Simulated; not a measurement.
# CaCd (Pm-3m): Grüneisen parameters

Does CaCd (Pm-3m) expand much on heating, by its phonons?

Method: DFT PBEsol, scalar-relativistic, plane waves, PAW; PAW set soft_1.

Most raw output is cut from this account.

## 1. The structure

It takes space group Pm-3m (No. 221, cubic). Conventional cell: a = 3.770 Å, b = 3.770 Å, c = 3.770 Å, α = 90.00°, β = 90.00°, γ = 90.00°. Nearest to Ca lie 8 Cd at 3.26 Å. Nearest to Cd lie 8 Ca at 3.26 Å. Farther neighbours are not listed.

## 2. The dispersion

The cell comes from relaxations at this level that are not shown. Stability and thermal properties need the whole zone. Linear response on a 4×4×4 q mesh gives force constants as far as a supercell of that size would.

input.yaml

```yaml
crystal:
  lattice:
    - [3.7695974723, 0.0, 0.0]
    - [0.0, 3.7695974723, 0.0]
    - [0.0, 0.0, 3.7695974723]
  atoms:
    - { symbol: Ca, position: [0.0, 0.0, 0.0] }
    - { symbol: Cd, position: [0.5, 0.5, 0.5] }
kpoints:
  mp_grid: { grid: [12, 12, 12] }
hamiltonian:
  xc: pbesol
  pseudopotentials: { kind: paw, paw: { folder: soft_1 }, xc_functional: pbe }
scf:
  occupations: { method: methfessel_paxton, width: 0.2 }
output:
  eigenvalues: true
phonons:
  method: dfpt
  qmesh: [4, 4, 4]
  temperatures: { t_max: 1000, t_step: 50 }
  qpath:
    path:
      - [[0.0, 0.0, 0.0], [0.0, 0.5, 0.0], [0.5, 0.5, 0.0], [0.0, 0.0, 0.0], [0.5, 0.5, 0.5], [0.0, 0.5, 0.0]]
      - [[0.5, 0.5, 0.5], [0.5, 0.5, 0.0]]
    npoints: 10
```

Launch:

```console
$ dft run input.yaml --threads 4 --pin off --max-ram 10240MiB --backend cpu --events-out ev --progress --plain --runs-dir out
```

Elapsed: 6.2 min, on 4 threads of Arm Neoverse V2, shared host; peak memory 2.4 GiB.

Numbers from this step:

- volume per atom: 26.78 Å³
- gap on the k-mesh: 0 eV
- sum-rule residual before enforcement: 1.59e-5 eV/Å²
- lowest frequency on the path: 0 cm⁻¹
- point group: m-3m
- highest frequency on the path or at a solved wavevector: 181.7 cm⁻¹
- mean frequency: 108.9 cm⁻¹
- Debye temperature (second moment): 223 K
- logarithmic mean frequency: 95.6 cm⁻¹
- highest optical mode at the zone centre (no LO-TO term): 149.9 cm⁻¹
- lowest optical zone-centre mode: 149.9 cm⁻¹
- lowest mode on the q mesh (acoustic modes at Γ apart): 33.65 cm⁻¹
- zero-point energy per atom: 20.25 meV
- heat capacity at 300 K: 24.27 J/(mol atoms K)
- vibrational entropy at 300 K: 44.74 J/(mol atoms K)
- edges of the widest gap between branches, on path and mesh: 81.6, 118.9 cm⁻¹

Frequencies (cm⁻¹) solved at each irreducible wavevector; negative means imaginary. Frequencies by wavevector, by row:

```
q in reciprocal lattice units  star  mode 1  mode 2  mode 3  mode 4  mode 5  mode 6
                        0 0 0     1       0       0       0   149.9   149.9   149.9
                     0 0 0.25     6    52.9    52.9    58.4   142.8   142.8   156.6
                     0 0 -0.5     3    65.6      80      80   133.1   133.1   170.7
                  0 0.25 0.25    12    35.6    67.3    75.6   135.9   155.2   163.8
                  0 0.25 -0.5    12    45.4    62.6    81.4   126.7   159.8   175.9
                  0 -0.5 -0.5     3    33.6    33.6    81.5   118.9   180.7   180.7
               0.25 0.25 0.25     8    59.7    59.7    70.5   149.5   162.7   162.7
               0.25 0.25 -0.5    12      44    64.5      76   154.8   160.7   177.5
               0.25 -0.5 -0.5     6    52.7    52.7    75.7   154.2   181.3   181.3
               -0.5 -0.5 -0.5     1    65.7    65.7    65.7   181.7   181.7   181.7
```

Symmetry leaves 10 wavevectors to solve. The lowest mode among them, the acoustic zeros apart, lies at q = (0, -0.5, -0.5) and is real, 33.6 cm⁻¹.

## 3. Relaxing at another volume, volume ratio 0.97

The volume is scaled by 0.97 and held; symmetry leaves nothing to relax, so this is a single point. The modes can then be followed against volume.

input.yaml, the sections that differ from step 2:

```yaml
crystal:
  lattice:
    - [3.7315181267, 0.0, 0.0]
    - [0.0, 3.7315181267, 0.0]
    - [0.0, 0.0, 3.7315181267]
  atoms:
    - { symbol: Ca, position: [0.0, 0.0, 0.0] }
    - { symbol: Cd, position: [0.5, 0.5, 0.5] }
output:
  forces: true
  stress: true
  eigenvalues: true
# kpoints, hamiltonian, scf: as in step 2
# phonons: removed
```

Run time: 1.2 s. Hardware: 4 threads; peak memory 0.36 GiB; 4.3 s of CPU time.

This step gave:

| Item | Value |
| --- | --- |
| pressure | 1.168 GPa |
| volume per atom | 25.98 Å³ |

The run ends at a pressure of 1.17 GPa.

## 4. Phonons at the other volume, volume ratio 0.97

The phonons are repeated at this volume on the same k and q meshes.

input.yaml: that of step 3 with these lines changed.

```diff
@@ -16,4 +16,11 @@
 output:
-  forces: true
-  stress: true
   eigenvalues: true
+phonons:
+  method: dfpt
+  qmesh: [4, 4, 4]
+  temperatures: { t_max: 1000, t_step: 50 }
+  qpath:
+    path:
+      - [[0.0, 0.0, 0.0], [0.0, 0.5, 0.0], [0.5, 0.5, 0.0], [0.0, 0.0, 0.0], [0.5, 0.5, 0.5], [0.0, 0.5, 0.0]]
+      - [[0.5, 0.5, 0.5], [0.5, 0.5, 0.0]]
+    npoints: 10
```

The job ended after 6.2 min (4 threads; peak memory 2.3 GiB).

Numbers from this step:

```yaml
sum_rule_residual_before_enforcement: 1.44e-5 eV/Å²
highest_frequency_on_the_path_or_at_a_solved_wavevector: 189.7 cm⁻¹
mean_frequency: 114.1 cm⁻¹
debye_temperature_second_moment: 234 K
logarithmic_mean_frequency: 99.9 cm⁻¹
highest_optical_mode_at_the_zone_centre_no_lo_to_term: 157.9 cm⁻¹
lowest_optical_zone_centre_mode: 157.9 cm⁻¹
lowest_mode_on_the_q_mesh_acoustic_modes_at_gamma_apart: 33.46 cm⁻¹
zero_point_energy_per_atom: 21.21 meV
heat_capacity_at_300_k: 24.20 J/(mol atoms K)
vibrational_entropy_at_300_k: 43.67 J/(mol atoms K)
edges_of_the_widest_gap_between_branches_on_path_and_mesh: 85.8, 124.8 cm⁻¹
```

Frequencies (cm⁻¹) solved at each irreducible wavevector; negative means imaginary. Frequencies by wavevector, by row:

```
q in reciprocal lattice units  star  mode 1  mode 2  mode 3  mode 4  mode 5  mode 6
                        0 0 0     1       0       0       0   157.9   157.9   157.9
                     0 0 0.25     6    55.4    55.4    61.5   150.1   150.1   164.4
                     0 0 -0.5     3    69.1    84.1    84.1   139.4   139.4   178.1
                  0 0.25 0.25    12    35.9    70.5    79.5   142.6   162.5   172.3
                  0 0.25 -0.5    12    47.1    64.9    85.5   132.8   167.6   184.4
                  0 -0.5 -0.5     3    33.5    33.5    85.7   124.8   189.1   189.1
               0.25 0.25 0.25     8    62.4    62.4    73.6     157   170.6   170.6
               0.25 0.25 -0.5    12    45.7      67    80.2   162.4   167.9   186.2
               0.25 -0.5 -0.5     6    55.2    55.2      80   161.1   189.6   189.6
               -0.5 -0.5 -0.5     1    69.6    69.6    69.6   189.7   189.7   189.7
```

The highest optical mode at the zone centre (no LO-TO term) is 157.9 cm⁻¹, +8.0 cm⁻¹ against the base run.

## 5. Relaxing at another volume, volume ratio 1.03

The volume is scaled by 1.03 and held; symmetry leaves nothing to relax, so this is a single point. The modes can then be followed against volume.

input.yaml, the sections that differ from step 4:

```yaml
crystal:
  lattice:
    - [3.806922647, 0.0, 0.0]
    - [0.0, 3.806922647, 0.0]
    - [0.0, 0.0, 3.806922647]
  atoms:
    - { symbol: Ca, position: [0.0, 0.0, 0.0] }
    - { symbol: Cd, position: [0.5, 0.5, 0.5] }
output:
  forces: true
  stress: true
  eigenvalues: true
  write_density: true
  write_potential: true
  elf: true
  volumetric_format: npy
# kpoints, hamiltonian, scf: as in step 4
# phonons: removed
```

Wall time 1.6 s (4 threads); peak memory 0.38 GiB.

This step gave:

| Item | Value |
| --- | --- |
| pressure | -0.9864 GPa |
| volume per atom | 27.59 Å³ |

The run ends at a pressure of -0.99 GPa.

## 6. Phonons at the other volume, volume ratio 1.03

input.yaml, the sections that differ from step 5:

```yaml
output:
  eigenvalues: true
phonons:
  method: dfpt
  qmesh: [4, 4, 4]
  temperatures: { t_max: 1000, t_step: 50 }
  qpath:
    path:
      - [[0.0, 0.0, 0.0], [0.0, 0.5, 0.0], [0.5, 0.5, 0.0], [0.0, 0.0, 0.0], [0.5, 0.5, 0.5], [0.0, 0.5, 0.0]]
      - [[0.5, 0.5, 0.5], [0.5, 0.5, 0.0]]
    npoints: 10
# crystal, kpoints, hamiltonian, scf: as in step 5
```

Run time: 6.4 min. Hardware: 4 threads; peak memory 2.4 GiB; 25 min of CPU time.

Numbers from this step:

```
sum-rule residual before enforcement                       : 8.73e-5 eV/Å²
highest frequency on the path or at a solved wavevector    : 174 cm⁻¹
mean frequency                                             : 104 cm⁻¹
Debye temperature (second moment)                          : 213 K
logarithmic mean frequency                                 : 91.4 cm⁻¹
highest optical mode at the zone centre (no LO-TO term)    : 142.3 cm⁻¹
lowest optical zone-centre mode                            : 142.3 cm⁻¹
lowest mode on the q mesh (acoustic modes at Γ apart)      : 33.68 cm⁻¹
zero-point energy per atom                                 : 19.33 meV
heat capacity at 300 K                                     : 24.33 J/(mol atoms K)
vibrational entropy at 300 K                               : 45.82 J/(mol atoms K)
edges of the widest gap between branches, on path and mesh : 77.7, 113.3 cm⁻¹
```

Frequencies (cm⁻¹) solved at each irreducible wavevector; negative means imaginary. Frequencies by wavevector, by row:

```
q in reciprocal lattice units  star  mode 1  mode 2  mode 3  mode 4  mode 5  mode 6
                        0 0 0     1       0       0       0   142.3   142.3   142.3
                     0 0 0.25     6    50.6    50.6    55.4   135.9   135.9   149.3
                     0 0 -0.5     3    62.3    76.2    76.2   127.1   127.1   163.8
                  0 0.25 0.25    12    35.2    64.2    71.8   129.5   148.2   155.7
                  0 0.25 -0.5    12    43.9    60.3    77.5   120.9   152.4   167.7
                  0 -0.5 -0.5     3    33.7    33.7    77.5   113.3   172.6   172.6
               0.25 0.25 0.25     8    57.1    57.1    67.6   142.3   155.1   155.1
               0.25 0.25 -0.5    12    42.4    61.9    72.1   147.6   153.6   169.2
               0.25 -0.5 -0.5     6    50.3    50.3    71.7   147.6   173.3   173.3
               -0.5 -0.5 -0.5     1      62      62      62   173.9   173.9   173.9
```

The highest optical mode at the zone centre (no LO-TO term) is 142.3 cm⁻¹, -7.5 cm⁻¹ against the base run.

## 7. Grüneisen parameters

The Grüneisen parameter of a mode is minus the logarithmic change of its frequency with volume, −d ln ω / d ln V; weighted by heat capacity it gives the expansion.

Numbers from this step:

- bulk modulus: 35.9 GPa

Phonon branches along the path, in cm⁻¹:

```
    point  branch 1  branch 2  branch 3  branch 4  branch 5  branch 6
        Γ         0         0         0       150       150       150
  halfway        53        53        58       143       143       157
        X        66        80        80       133       133       171
  halfway        45        63        81       127       160       176
        M        34        34        82       119       181       181
  halfway        36        67        76       136       155       164
        Γ         0         0         0       150       150       150
  halfway        60        60        70       150       163       163
        R        66        66        66       182       182       182
  halfway        44        64        76       155       161       178
        X        66        80        80       133       133       171
jump to R        66        66        66       182       182       182
  halfway        53        53        76       154       181       181
        M        34        34        82       119       181       181
```

The same for volume x 0.97:

```
point  branch 1  branch 2  branch 3  branch 4  branch 5  branch 6
    Γ         0         0         0       158       158       158
    X        69        84        84       139       139       178
    M        34        34        86       125       189       189
    Γ         0         0         0       158       158       158
    R        70        70        70       190       190       190
    X        69        84        84       139       139       178
    R        70        70        70       190       190       190
    M        34        34        86       125       189       189
```

The same for volume x 1.03:

```
point  branch 1  branch 2  branch 3  branch 4  branch 5  branch 6
    Γ         0         0         0       142       142       142
    X        62        76        76       127       127       164
    M        34        34        78       113       173       173
    Γ         0         0         0       142       142       142
    R        62        62        62       174       174       174
    X        62        76        76       127       127       164
    R        62        62        62       174       174       174
    M        34        34        78       113       173       173
```

Mode Grueneisen parameter -dln(w)/dln(V), modes matched by rank; at Γ the acoustic branches take the value of a neighbouring point of the path. The mode Grüneisen parameters at the labelled points ():

```
    point  branch 1  branch 2  branch 3  branch 4  branch 5  branch 6
        Γ      1.33      1.33      1.70      1.73      1.73      1.73
  halfway      1.51      1.51      1.74      1.66      1.66      1.61
        X      1.73      1.64      1.64      1.54      1.54      1.39
  halfway      1.17      1.22      1.64      1.56      1.58      1.58
        M     -0.10     -0.10      1.68      1.61      1.52      1.52
  halfway      0.33      1.56      1.70      1.61      1.53      1.69
        Γ      0.55      1.37      1.78      1.73      1.73      1.73
  halfway      1.48      1.48      1.42      1.64      1.59      1.59
        R      1.93      1.93      1.93      1.44      1.44      1.44
  halfway      1.25      1.32      1.77      1.59      1.48      1.60
        X      1.73      1.64      1.64      1.54      1.54      1.39
jump to R      1.93      1.93      1.93      1.44      1.44      1.44
  halfway      1.55      1.55      1.83      1.46      1.50      1.50
        M     -0.10     -0.10      1.68      1.61      1.52      1.52
```

(dS/dlnV)/C_V. Table of thermodynamic Grueneisen parameter by temperature:

```
temperature (K)  thermodynamic Grueneisen parameter
             50                                1.41
            100                                1.46
            150                                1.47
            200                                1.48
            250                                1.48
            300                                1.48
            350                                1.48
            400                                1.48
            450                                1.48
            500                                1.48
            550                                1.48
            600                                1.48
            650                                1.48
            700                                1.48
            750                                1.48
            800                                1.48
            850                                1.48
            900                                1.48
            950                                1.48
           1000                                1.48
```

Gamma C_V/(B V) at the static volume. Volume expansion against temperature:

```
temperature (K)  volume expansion (1e-6/K)
             50                       30.7
            100                       50.4
            150                       57.1
            200                       59.9
            250                       61.3
            300                       62.0
            350                       62.5
            400                       62.8
            450                       63.0
            500                       63.2
            550                       63.3
            600                       63.4
            650                       63.4
            700                       63.5
            750                       63.5
            800                       63.5
            850                       63.5
            900                       63.6
            950                       63.6
           1000                       63.6
```

## 8. Results

| Property | Result |
| --- | --- |
| bulk modulus | 35.9 GPa |
| thermodynamic Grüneisen parameter at 300 K | 1.48 |
| volume expansion at 300 K, estimated | 62.01 × 10⁻⁶ K⁻¹ |

What this shows: By this estimate the volume grows by 62.0 × 10⁻⁶ per kelvin at 300 K. The highest optical mode at Γ goes from 158 to 142 cm⁻¹ as the cell grows, a Grüneisen parameter of 1.73. Mode parameters on the path run from -0.1 to 1.9, with a median of 1.6. Branches are matched by rank, so values near crossings are rough. The expansion is the Grüneisen estimate at the static volume, with the static bulk modulus. With no gap, or one that is small against the smearing, the frequencies hang on the k mesh and the smearing, most of all near Kohn anomalies. The PAW files were made for PBE and serve the other functionals too.

[Logs are printed without paths, hosts, clocks, repeated set-up lines and the standing remarks that a program may print on its own settings, such as how far it seeks lower states.]

[Hosts, paths, dates, database ids (printed as entryN), source tags and the programs' standing remarks are cut or masked in the printed files.]
